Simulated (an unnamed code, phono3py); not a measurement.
# Heat carried by phonons in TePb (Fm-3m), part 3 of 3

Aim: the lattice thermal conductivity of TePb against temperature, and which phonons carry it.

What experiment has found for this phase:
- thermal conductivity 2.4 W/m/K near room temperature (given in “Ultralow thermal conductivity from transverse acoustic phonon suppression in distorted crystalline \alpha-MgAgSb”, 2020, arxiv:2001.07070)
- thermal conductivity 2.4 W/m/K near room temperature (given in “Ultralow thermal conductivity from transverse acoustic phonon suppression in distorted crystalline α-MgAgSb”, 2020, pmc:7029039)

unnamed code; DFT LDA, scalar-relativistic, plane waves, PAW.

So far, κ at 300 K (relaxation time) (W/m/K): step 6 (third-order constants on small settings, q-mesh of the …) 2.88. Also highest frequency (cm⁻¹): step 6 113. The relaxed cell has a = 6.380 Å (conventional setting).

### Step 7. Third-order constants on small settings, q-mesh of the transport sums 17×17×17, q-mesh 4×4×4

A small supercell and a short cutoff cost little, and show how far such settings carry.

The input, input.yaml:

```yaml
crystal:
  lattice:
    - [0.0, 3.1899254679, 3.1899254679]
    - [3.1899254679, 0.0, 3.1899254679]
    - [3.1899254679, 3.1899254679, 0.0]
  atoms:
    - { symbol: Te, position: [0.5, 0.5, 0.5] }
    - { symbol: Pb, position: [0.0, 0.0, 0.0] }
kpoints:
  mp_grid: { grid: [8, 8, 8] }
hamiltonian:
  xc: lda
scf:
  occupations: { method: fixed }
output:
  eigenvalues: true
phonons:
  method: fd
  dielectric: true
  qmesh: [4, 4, 4]
  temperatures: { t_max: 1000, t_step: 50 }
  qpath:
    path:
      - [[0.0, 0.0, 0.0], [0.5, 0.0, 0.5], [0.625, 0.25, 0.625]]
      - [[0.375, 0.375, 0.75], [0.0, 0.0, 0.0], [0.5, 0.5, 0.5], [0.5, 0.25, 0.75], [0.5, 0.0, 0.5]]
    npoints: 10
  third_order: { supercell: [2, 2, 2], pair_cutoff: 3.34 }
  lattice_thermal_conductivity:
    qmesh: [17, 17, 17]
    temperatures: [100.0, 150.0, 200.0, 300.0, 400.0, 500.0, 600.0, 800.0]
    isotope_mass_variance:
      - { species: Pb, variance: 1.944e-05 }
      - { species: Te, variance: 0.0002839 }
```

Started as:

```bash
$ dft run input.yaml --threads 4 --pin off --max-ram 16384MiB --backend cpu --events-out ev --progress --plain --runs-dir out
```

Numbers of over 12 decimals in the logs are rounded to 6 here.

The log of the run:

```text
[...]
Crystal: 8 atoms, lattice volume = 259.676 Å³
Basis set: ecut = 420 eV, 5031 PW (Γ), FFT grids on a1, a2, −a1+2a2+a3
Bands: 72, of which v1, the nominal top of the filled ones, is band 60 counted from 1 (59 counted from 0)
Symmetry: 16 space group operations
k-points: 42 of 128
[...]
SCF iter   1: F=—  HF=-73721.076089 eV  |F-HF|=—  |Δ(HF+E_count)|=         —  Δρ=1.41e-7  dr2=4.76e-11  ethr=1.00e-12  ⟨swp⟩=3.0  Hψ=7742  notcnv=0
[...]
SCF iter   2: F=-73721.076089 eV  HF=-73721.076089 eV  |F-HF|=0.00e0  |Δ(HF+E_count)|=  5.82e-11  Δρ=4.28e-8  dr2=5.10e-12  ethr=1.00e-12  ⟨swp⟩=4.1  Hψ=9793  notcnv=0
SCF 1 converged in 2 iterations: F = -73721.076089 eV  dr2 = 5.10e-12
[...]
Crystal: 2 atoms, lattice volume = 64.919 Å³
Basis set: ecut = 420 eV, 1243 PW (Γ), exchange–correlation on 64×64×64 points (8 copies of the dense FFT grid, shifted against one another)
Bands: 19, of which v1, the nominal top of the filled ones, is band 15 counted from 1 (14 counted from 0)
Symmetry: 48 space group operations
k-points: 59 of 512 (irreducible under 8 space group operations, time reversal used)
[...]
SCF iter   3: F=-18430.269023 eV  HF=-18430.269023 eV  |F-HF|=5.46e-11  |Δ(HF+E_count)|=  9.82e-11  Δρ=3.67e-7  dr2=5.15e-11  ethr=1.00e-12  ⟨swp⟩=4.6  Hψ=5636  notcnv=0
SCF 2 converged in 3 iterations: F = -18430.269023 eV  dr2 = 5.15e-11
[...]
Bands: 16, of which v1, the nominal top of the filled ones, is band 15 counted from 1 (14 counted from 0)
k-points: 182 of 1728 (irreducible under 12 space group operations)
[...]
Eigensolver: Dense (182 Hₖ)
SCF iter   1: F=—  HF=-18430.266754 eV  |F-HF|=—  |Δ(HF+E_count)|=         —  Δρ=8.80e-5  dr2=2.43e-6  ethr=1.00e-1
[...]
SCF iter   4: F=-18430.266752 eV  HF=-18430.266752 eV  |F-HF|=1.75e-10  |Δ(HF+E_count)|=   5.00e-8  Δρ=2.89e-6  dr2=1.77e-9  ethr=5.68e-10
SCF 1 converged in 4 iterations: F = -18430.266752 eV  dr2 = 1.77e-9
[...]
Symmetry: 2 space group operations
k-points: 42 of 128 (time reversal used)
[...]
SCF iter   7: F=-73721.076081 eV  HF=-73721.076081 eV  |F-HF|=1.46e-11  |Δ(HF+E_count)|=    0.00e0  Δρ=4.25e-8  dr2=5.87e-12  ethr=1.00e-12  ⟨swp⟩=6.0  Hψ=14019  notcnv=0
SCF 2 converged in 7 iterations: F = -73721.076081 eV  dr2 = 5.87e-12
Symmetry: 1 space group operations
k-points: 68 of 128 (time reversal used)
[...]
SCF iter   7: F=-73721.076081 eV  HF=-73721.076081 eV  |F-HF|=1.46e-11  |Δ(HF+E_count)|=  1.46e-11  Δρ=4.00e-8  dr2=4.97e-12  ethr=1.00e-12  ⟨swp⟩=6.0  Hψ=23073  notcnv=0
SCF 3 converged in 7 iterations: F = -73721.076081 eV  dr2 = 4.97e-12
[...]
SCF iter   7: F=-73721.076079 eV  HF=-73721.076079 eV  |F-HF|=1.46e-11  |Δ(HF+E_count)|=    0.00e0  Δρ=2.41e-8  dr2=1.88e-12  ethr=1.00e-12  ⟨swp⟩=6.8  Hψ=13337  notcnv=0
SCF 4 converged in 7 iterations: F = -73721.076079 eV  dr2 = 1.88e-12
[...]
SCF iter   3: F=-73721.076079 eV  HF=-73721.076079 eV  |F-HF|=1.46e-11  |Δ(HF+E_count)|=  1.46e-11  Δρ=2.63e-8  dr2=1.26e-12  ethr=1.00e-12  ⟨swp⟩=6.6  Hψ=13659  notcnv=0
SCF 5 converged in 3 iterations: F = -73721.076079 eV  dr2 = 1.26e-12
[...]
SCF iter   7: F=-73721.076079 eV  HF=-73721.076079 eV  |F-HF|=0.00e0  |Δ(HF+E_count)|=  1.46e-11  Δρ=2.06e-8  dr2=1.56e-12  ethr=1.00e-12  ⟨swp⟩=6.8  Hψ=21615  notcnv=0
SCF 6 converged in 7 iterations: F = -73721.076079 eV  dr2 = 1.56e-12
[...]
SCF 7 converged in 3 iterations: F = -73721.076079 eV  dr2 = 1.19e-12
Basis set: ecut = 420 eV, 5065 PW (Γ), FFT grids on a1, a2, −2a1−2a2+a3
Symmetry: 32 space group operations
k-points: 38 of 128
[...]
SCF 8 converged in 2 iterations: F = -73721.076089 eV  dr2 = 5.11e-12
[...]
SCF 9 converged in 7 iterations: F = -73721.076082 eV  dr2 = 2.63e-12
[...]
SCF 10 converged in 7 iterations: F = -73721.076080 eV  dr2 = 1.31e-12
Basis set: ecut = 420 eV, 5075 PW (Γ), FFT grids on a1, a2, −2a1+2a2+a3
Symmetry: 64 space group operations
k-points: 24 of 128
[...]
SCF 11 converged in 2 iterations: F = -73721.076089 eV  dr2 = 6.02e-12
[...]
SCF 12 converged in 8 iterations: F = -73721.076084 eV  dr2 = 5.55e-12
[...]
SCF 13 converged in 7 iterations: F = -73721.076082 eV  dr2 = 6.12e-12
Basis set: ecut = 420 eV, 5021 PW (Γ), FFT grids on a1, a2, 2a1−a2+a3
k-points: 21 of 128
[...]
SCF 14 converged in 2 iterations: F = -73721.076089 eV  dr2 = 5.11e-12
[...]
SCF 15 converged in 7 iterations: F = -73721.076084 eV  dr2 = 1.67e-12
[...]
Symmetry: 8 space group operations
k-points: 21 of 128 (time reversal used)
[...]
SCF 16 converged in 7 iterations: F = -73721.076079 eV  dr2 = 5.06e-13
[...]
SCF 17 converged in 3 iterations: F = -73721.076079 eV  dr2 = 7.97e-13
Symmetry: 4 space group operations
k-points: 32 of 128 (time reversal used)
[...]
SCF 18 converged in 6 iterations: F = -73721.076083 eV  dr2 = 2.70e-12
Basis set: ecut = 420 eV, 5059 PW (Γ), FFT grids on a1, a2, −a1−a2+a3
k-points: 20 of 128
[...]
SCF 19 converged in 2 iterations: F = -73721.076089 eV  dr2 = 4.74e-12
[...]
SCF 20 converged in 9 iterations: F = -73721.076081 eV  dr2 = 2.84e-12
[...]
SCF 21 converged in 10 iterations: F = -73721.076079 eV  dr2 = 3.60e-13
Crystal: 16 atoms, lattice volume = 519.352 Å³
Basis set: ecut = 420 eV, 10081 PW (Γ)
Bands: 144, of which v1, the nominal top of the filled ones, is band 120 counted from 1 (119 counted from 0)
Symmetry: 96 space group operations
k-points: 13 of 64
[...]
SCF 22 converged in 8 iterations: F = -147442.152178 eV  dr2 = 1.18e-10
[...]
SCF 24 converged in 7 iterations: F = -147442.147201 eV  dr2 = 9.62e-10
[...]
SCF 25 converged in 7 iterations: F = -147442.150846 eV  dr2 = 2.15e-10
k-points: 36 of 64 (time reversal used)
[...]
SCF 26 converged in 8 iterations: F = -147442.149393 eV  dr2 = 1.20e-10
[...]
SCF 27 converged in 8 iterations: F = -147442.149751 eV  dr2 = 1.33e-10
[...]
SCF 28 converged in 8 iterations: F = -147442.149242 eV  dr2 = 1.29e-10
[...]
SCF 29 converged in 8 iterations: F = -147442.149492 eV  dr2 = 1.50e-10
[...]
SCF 30 converged in 8 iterations: F = -147442.149704 eV  dr2 = 1.31e-10
[...]
SCF 31 converged in 8 iterations: F = -147442.149397 eV  dr2 = 1.22e-10
[...]
SCF 32 converged in 8 iterations: F = -147442.149503 eV  dr2 = 1.46e-10
[...]
SCF 33 converged in 8 iterations: F = -147442.149082 eV  dr2 = 1.32e-10
[...]
SCF 34 converged in 7 iterations: F = -147442.151023 eV  dr2 = 4.09e-10
[...]
SCF iter   8: F=-147442.148524 eV  HF=-147442.148524 eV  |F-HF|=8.73e-11  |Δ(HF+E_count)|=  1.16e-10  Δρ=1.30e-7  dr2=1.08e-10  ethr=1.00e-12  ⟨swp⟩=5.0  Hψ=11709  notcnv=0
SCF 35 converged in 8 iterations: F = -147442.148524 eV  dr2 = 1.08e-10
[...]
SCF iter   7: F=-147442.151201 eV  HF=-147442.151201 eV  |F-HF|=5.82e-11  |Δ(HF+E_count)|=  4.07e-10  Δρ=2.14e-7  dr2=3.20e-10  ethr=1.00e-12  ⟨swp⟩=3.8  Hψ=13403  notcnv=0
SCF 36 converged in 7 iterations: F = -147442.151201 eV  dr2 = 3.20e-10
[...]
SCF iter   8: F=-147442.149396 eV  HF=-147442.149396 eV  |F-HF|=5.82e-11  |Δ(HF+E_count)|=  1.46e-10  Δρ=1.45e-7  dr2=1.27e-10  ethr=1.00e-12  ⟨swp⟩=5.0  Hψ=17371  notcnv=0
SCF 37 converged in 8 iterations: F = -147442.149396 eV  dr2 = 1.27e-10
[...]
SCF iter   8: F=-147442.149703 eV  HF=-147442.149703 eV  |F-HF|=2.91e-11  |Δ(HF+E_count)|=  5.82e-11  Δρ=1.48e-7  dr2=1.33e-10  ethr=1.00e-12  ⟨swp⟩=5.0  Hψ=11725  notcnv=0
SCF 38 converged in 8 iterations: F = -147442.149703 eV  dr2 = 1.33e-10
[...]
SCF iter   8: F=-147442.149086 eV  HF=-147442.149086 eV  |F-HF|=2.91e-11  |Δ(HF+E_count)|=  1.46e-10  Δρ=1.49e-7  dr2=1.42e-10  ethr=1.00e-12  ⟨swp⟩=5.0  Hψ=11694  notcnv=0
SCF 39 converged in 8 iterations: F = -147442.149086 eV  dr2 = 1.42e-10
[...]
SCF iter   8: F=-147442.149499 eV  HF=-147442.149499 eV  |F-HF|=5.82e-11  |Δ(HF+E_count)|=  2.91e-11  Δρ=1.53e-7  dr2=1.51e-10  ethr=1.00e-12  ⟨swp⟩=5.0  Hψ=17517  notcnv=0
SCF 40 converged in 8 iterations: F = -147442.149499 eV  dr2 = 1.51e-10
[...]
SCF iter   8: F=-147442.149752 eV  HF=-147442.149752 eV  |F-HF|=2.91e-11  |Δ(HF+E_count)|=    0.00e0  Δρ=1.48e-7  dr2=1.46e-10  ethr=1.00e-12  ⟨swp⟩=5.0  Hψ=11737  notcnv=0
SCF 41 converged in 8 iterations: F = -147442.149752 eV  dr2 = 1.46e-10
[...]
SCF iter   8: F=-147442.149395 eV  HF=-147442.149395 eV  |F-HF|=5.82e-11  |Δ(HF+E_count)|=  1.75e-10  Δρ=1.44e-7  dr2=1.22e-10  ethr=1.00e-12  ⟨swp⟩=5.0  Hψ=17361  notcnv=0
SCF 42 converged in 8 iterations: F = -147442.149395 eV  dr2 = 1.22e-10
[...]
SCF iter   8: F=-147442.149496 eV  HF=-147442.149496 eV  |F-HF|=8.73e-11  |Δ(HF+E_count)|=  5.82e-11  Δρ=1.53e-7  dr2=1.54e-10  ethr=1.00e-12  ⟨swp⟩=5.0  Hψ=17615  notcnv=0
SCF 43 converged in 8 iterations: F = -147442.149496 eV  dr2 = 1.54e-10
[...]
SCF iter   8: F=-147442.149238 eV  HF=-147442.149238 eV  |F-HF|=0.00e0  |Δ(HF+E_count)|=  1.16e-10  Δρ=1.47e-7  dr2=1.28e-10  ethr=1.00e-12  ⟨swp⟩=5.0  Hψ=11673  notcnv=0
SCF 44 converged in 8 iterations: F = -147442.149238 eV  dr2 = 1.28e-10
SCF converged after 2 iterations
Free energy (F): -73721.076089 eV
[...]
Internal energy: -73721.076089 eV  (E = F + TS)
E sigma→0 (E₀):  -73721.076089 eV
Fermi energy:    8.974815 eV
[...]
--- Band table (eV; the first three rows and the last of 42) ---
  k-point 0: bands = [... 56 lower, 7.4991, 8.0040, 8.0040, 8.9748, 9.5442, 10.1045, 10.1045, 12.1165, ... 8 higher]
  k-point 1: bands = [... 56 lower, 7.5051, 7.5051, 8.5149, 8.5149, 10.4947, 10.4947, 11.3993, 11.3993, ... 8 higher]
  k-point 2: bands = [... 56 lower, 7.8866, 7.9423, 8.3795, 8.4610, 10.1302, 10.3817, 10.7181, 11.1039, ... 8 higher]
  k-point 41: bands = [... 56 lower, 7.4506, 7.4506, 7.9615, 7.9615, 10.5832, 10.5832, 10.9076, 10.9076, ... 8 higher]
--- Phonons: 16 displaced members + 5 references (amplitude of the first 0.0025 Å, Σ member SCF iterations 105) ---
  ASR residual: 1.591e-4 → 0.000e0 eV/Å²; symmetrization residual: 7.052e-5 eV/Å²
  largest component of a force at the reference: 3.2e-28 eV/Å
  ASR residual per site (eV/Å²): 1.59e-4 5.17e-5
  Γ frequencies (cm⁻¹): 0.00 0.00 0.00 42.65 42.65 42.65
[...]
ε∞ (high-frequency dielectric tensor):
       32.895795    -0.000000    -0.000000
       -0.000000    32.895795    -0.000000
       -0.000000    -0.000000    32.895795
[...]
Born effective charges Z* (e; rows j = field, columns β = displacement):
    site 0:
        -6.06696   -0.00000    0.00000
         0.00000   -6.06696    0.00000
         0.00000   -0.00000   -6.06696
    site 1:
         6.06696    0.00000   -0.00000
        -0.00000    6.06696   -0.00000
        -0.00000    0.00000    6.06696
  Z* charge neutrality: 2.291e-3 e pre-enforcement
[...]
optical modes at Γ without the LO–TO term, one row a degenerate level:
      ω (cm⁻¹)  modes    IR ((D/Å)²/amu)
         42.65      3            32.2604
  optical modes at Γ + LO–TO along q̂ = [1.0000, 0.0000, 0.0000]:
      ω (cm⁻¹)  modes    IR ((D/Å)²/amu)
         42.65      2            21.5070
        112.07      1            10.7535
  optical modes at Γ + LO–TO along q̂ = [0.0000, 1.0000, 0.0000]:
      ω (cm⁻¹)  modes    IR ((D/Å)²/amu)
         42.65      2            21.5070
        112.07      1            10.7535
  optical modes at Γ + LO–TO along q̂ = [0.0000, 0.0000, 1.0000]:
      ω (cm⁻¹)  modes    IR ((D/Å)²/amu)
         42.65      2            21.5070
        112.07      1            10.7535
--- Phonons (by wavevector): 8 wavevectors in 5 supercells ---
  supercell 1 (4 cells, vectors [1, 0, 0], [0, 2, -1], [0, -4, 4] in multiples of the cell's): 6 displaced members by 0.0025 Å; free energy -73721.076089 eV; taken off its force constants: by the sum rule 1.4e-4, by the symmetrisation 7.1e-5 eV/Å²
[...]
q = [0.0000, 0.0000, 0.0000] (star 1, supercell 1; hermiticity 3.37e-17, symmetrization 4.08e-6): -0.00 0.00 0.00 42.65 42.65 42.65
[...]
joined force constants: q→R imaginary residual 2.63e-18
[...]
38 force-constant blocks with the first atom in the home cell, fitted with 6 parameters over 4 symmetry orbits; no atom triplet left out
[...]
100.00           13.0022         15.7451           8          converged          5.821e-1
      150.00            8.6626         10.6113           8          converged          5.724e-1
      200.00            6.5196          8.0287           8          converged          5.674e-1
      300.00            4.3813          5.4200           8          converged          5.622e-1
      400.00            3.3128          4.1043           8          converged          5.596e-1
      500.00            2.6723          3.3115           8          converged          5.580e-1
      600.00            2.2461          2.7822           8          converged          5.570e-1
      800.00            1.7150          2.1202           8          converged          5.556e-1
```

Run time: 25 min. Hardware: 4 threads of Arm Neoverse V1, shared host; peak memory 3.2 GiB.

This step gave:

| Item | Value |
| --- | --- |
| zero-point energy | 0.02663 eV/cell |
| highest frequency | 121 cm⁻¹ |
| Debye temperature from the second moment | 142 K |
| κ at 300 K (relaxation time) | 4.381 W/m/K |
| κ at 300 K (full solution) | 5.42 W/m/K |
| mean free path at half of κ | 12.3 nm |
| share of κ above the three lowest branches | 0.189 |

W/m/K. Kappa, by row:

| T (K) | RTA xx | RTA yy | RTA zz | full xx | full yy | full zz | coherence part xx | coherence part yy | coherence part zz | ending | iterations | least Ritz value |
| --- | --- | --- | --- | --- | --- | --- | --- | --- | --- | --- | --- | --- |
| 100 | 13 | 13 | 13 | 15.75 | 15.75 | 15.75 | 0.02532 | 0.02532 | 0.02532 | converged | 8 | 0.582 |
| 150 | 8.663 | 8.663 | 8.663 | 10.61 | 10.61 | 10.61 | 0.033 | 0.033 | 0.033 | converged | 8 | 0.572 |
| 200 | 6.52 | 6.52 | 6.52 | 8.029 | 8.029 | 8.029 | 0.03928 | 0.03928 | 0.03928 | converged | 8 | 0.567 |
| 300 | 4.381 | 4.381 | 4.381 | 5.42 | 5.42 | 5.42 | 0.04963 | 0.04963 | 0.04963 | converged | 8 | 0.562 |
| 400 | 3.313 | 3.313 | 3.313 | 4.104 | 4.104 | 4.104 | 0.05819 | 0.05819 | 0.05819 | converged | 8 | 0.56 |
| 500 | 2.672 | 2.672 | 2.672 | 3.312 | 3.312 | 3.312 | 0.06553 | 0.06553 | 0.06553 | converged | 8 | 0.558 |
| 600 | 2.246 | 2.246 | 2.246 | 2.782 | 2.782 | 2.782 | 0.07193 | 0.07193 | 0.07193 | converged | 8 | 0.557 |
| 800 | 1.715 | 1.715 | 1.715 | 2.12 | 2.12 | 2.12 | 0.08255 | 0.08255 | 0.08255 | converged | 8 | 0.556 |

This rung gives 4.38 W/(m K) at 300 K by relaxation time, but with 16 atoms, 1 neighbour distance inside the cutoff and a 17×17×17 mesh it is a test, not the conductivity of the crystal.

For the κ at 300 K (relaxation time), step 6 gave 2.88 W/m/K; this run, with q-mesh of the transport sums 17×17×17 and q-mesh 4×4×4, gives 4.38 W/m/K (+52 %).

### Step 8. The ladder

Ladder, by row:

| cells or q mesh | k mesh | pair cutoff | atoms in the supercell | q-mesh of the transport sums | κ at 300 K (relaxation time) (W/m/K) | κ at 300 K (full solution) (W/m/K) | core-minutes |
| --- | --- | --- | --- | --- | --- | --- | --- |
| 2x2x2 | 8x8x8 | 3.34 | 16 | 11×11×11 | 2.88 | 3.132 | 80.8 |
| 4x4x4 | 8x8x8 | 3.34 | 16 | 17×17×17 | 4.381 | 5.42 | 98.2 |

### Step 9. What came out

| Item | Value |
| --- | --- |
| conductivity | not obtained on sound settings |

What this shows: No conductivity was obtained: no run with a large enough supercell and cutoff finished.

Calculation against experiment:

```
                         quantity  measured             LDA
           lattice constant a (Å)    6.4397  6.380 (-0.9 %)
infrared mode, TO at Gamma (cm⁻¹)        18   43 (+136.7 %)
```

Measured values from arxiv:1709.02863 (2017) and arxiv:0808.3152 (2008).

Verdict: The lattice constant a is off by -0.9 %: fair agreement. The infrared mode is off by +136.7 %: a clear miss. The grades are ours: good and fair within 0.7 and 1.5 % for the lattice constant a and 3 and 7 % for the infrared mode. For lattice constants and infrared mode the calculation has a static lattice, without zero-point motion or thermal expansion (measured at up to 125 K).

[Logs are printed without paths, hosts, clocks, repeated set-up lines and the standing remarks that a program may print on its own settings, such as how far it seeks lower states.]

[Hosts, paths, dates, database ids (printed as entryN), source tags and the programs' standing remarks are cut or masked in the printed files.]

[A step with changed settings may run another functional than the one named; its input shows which.]
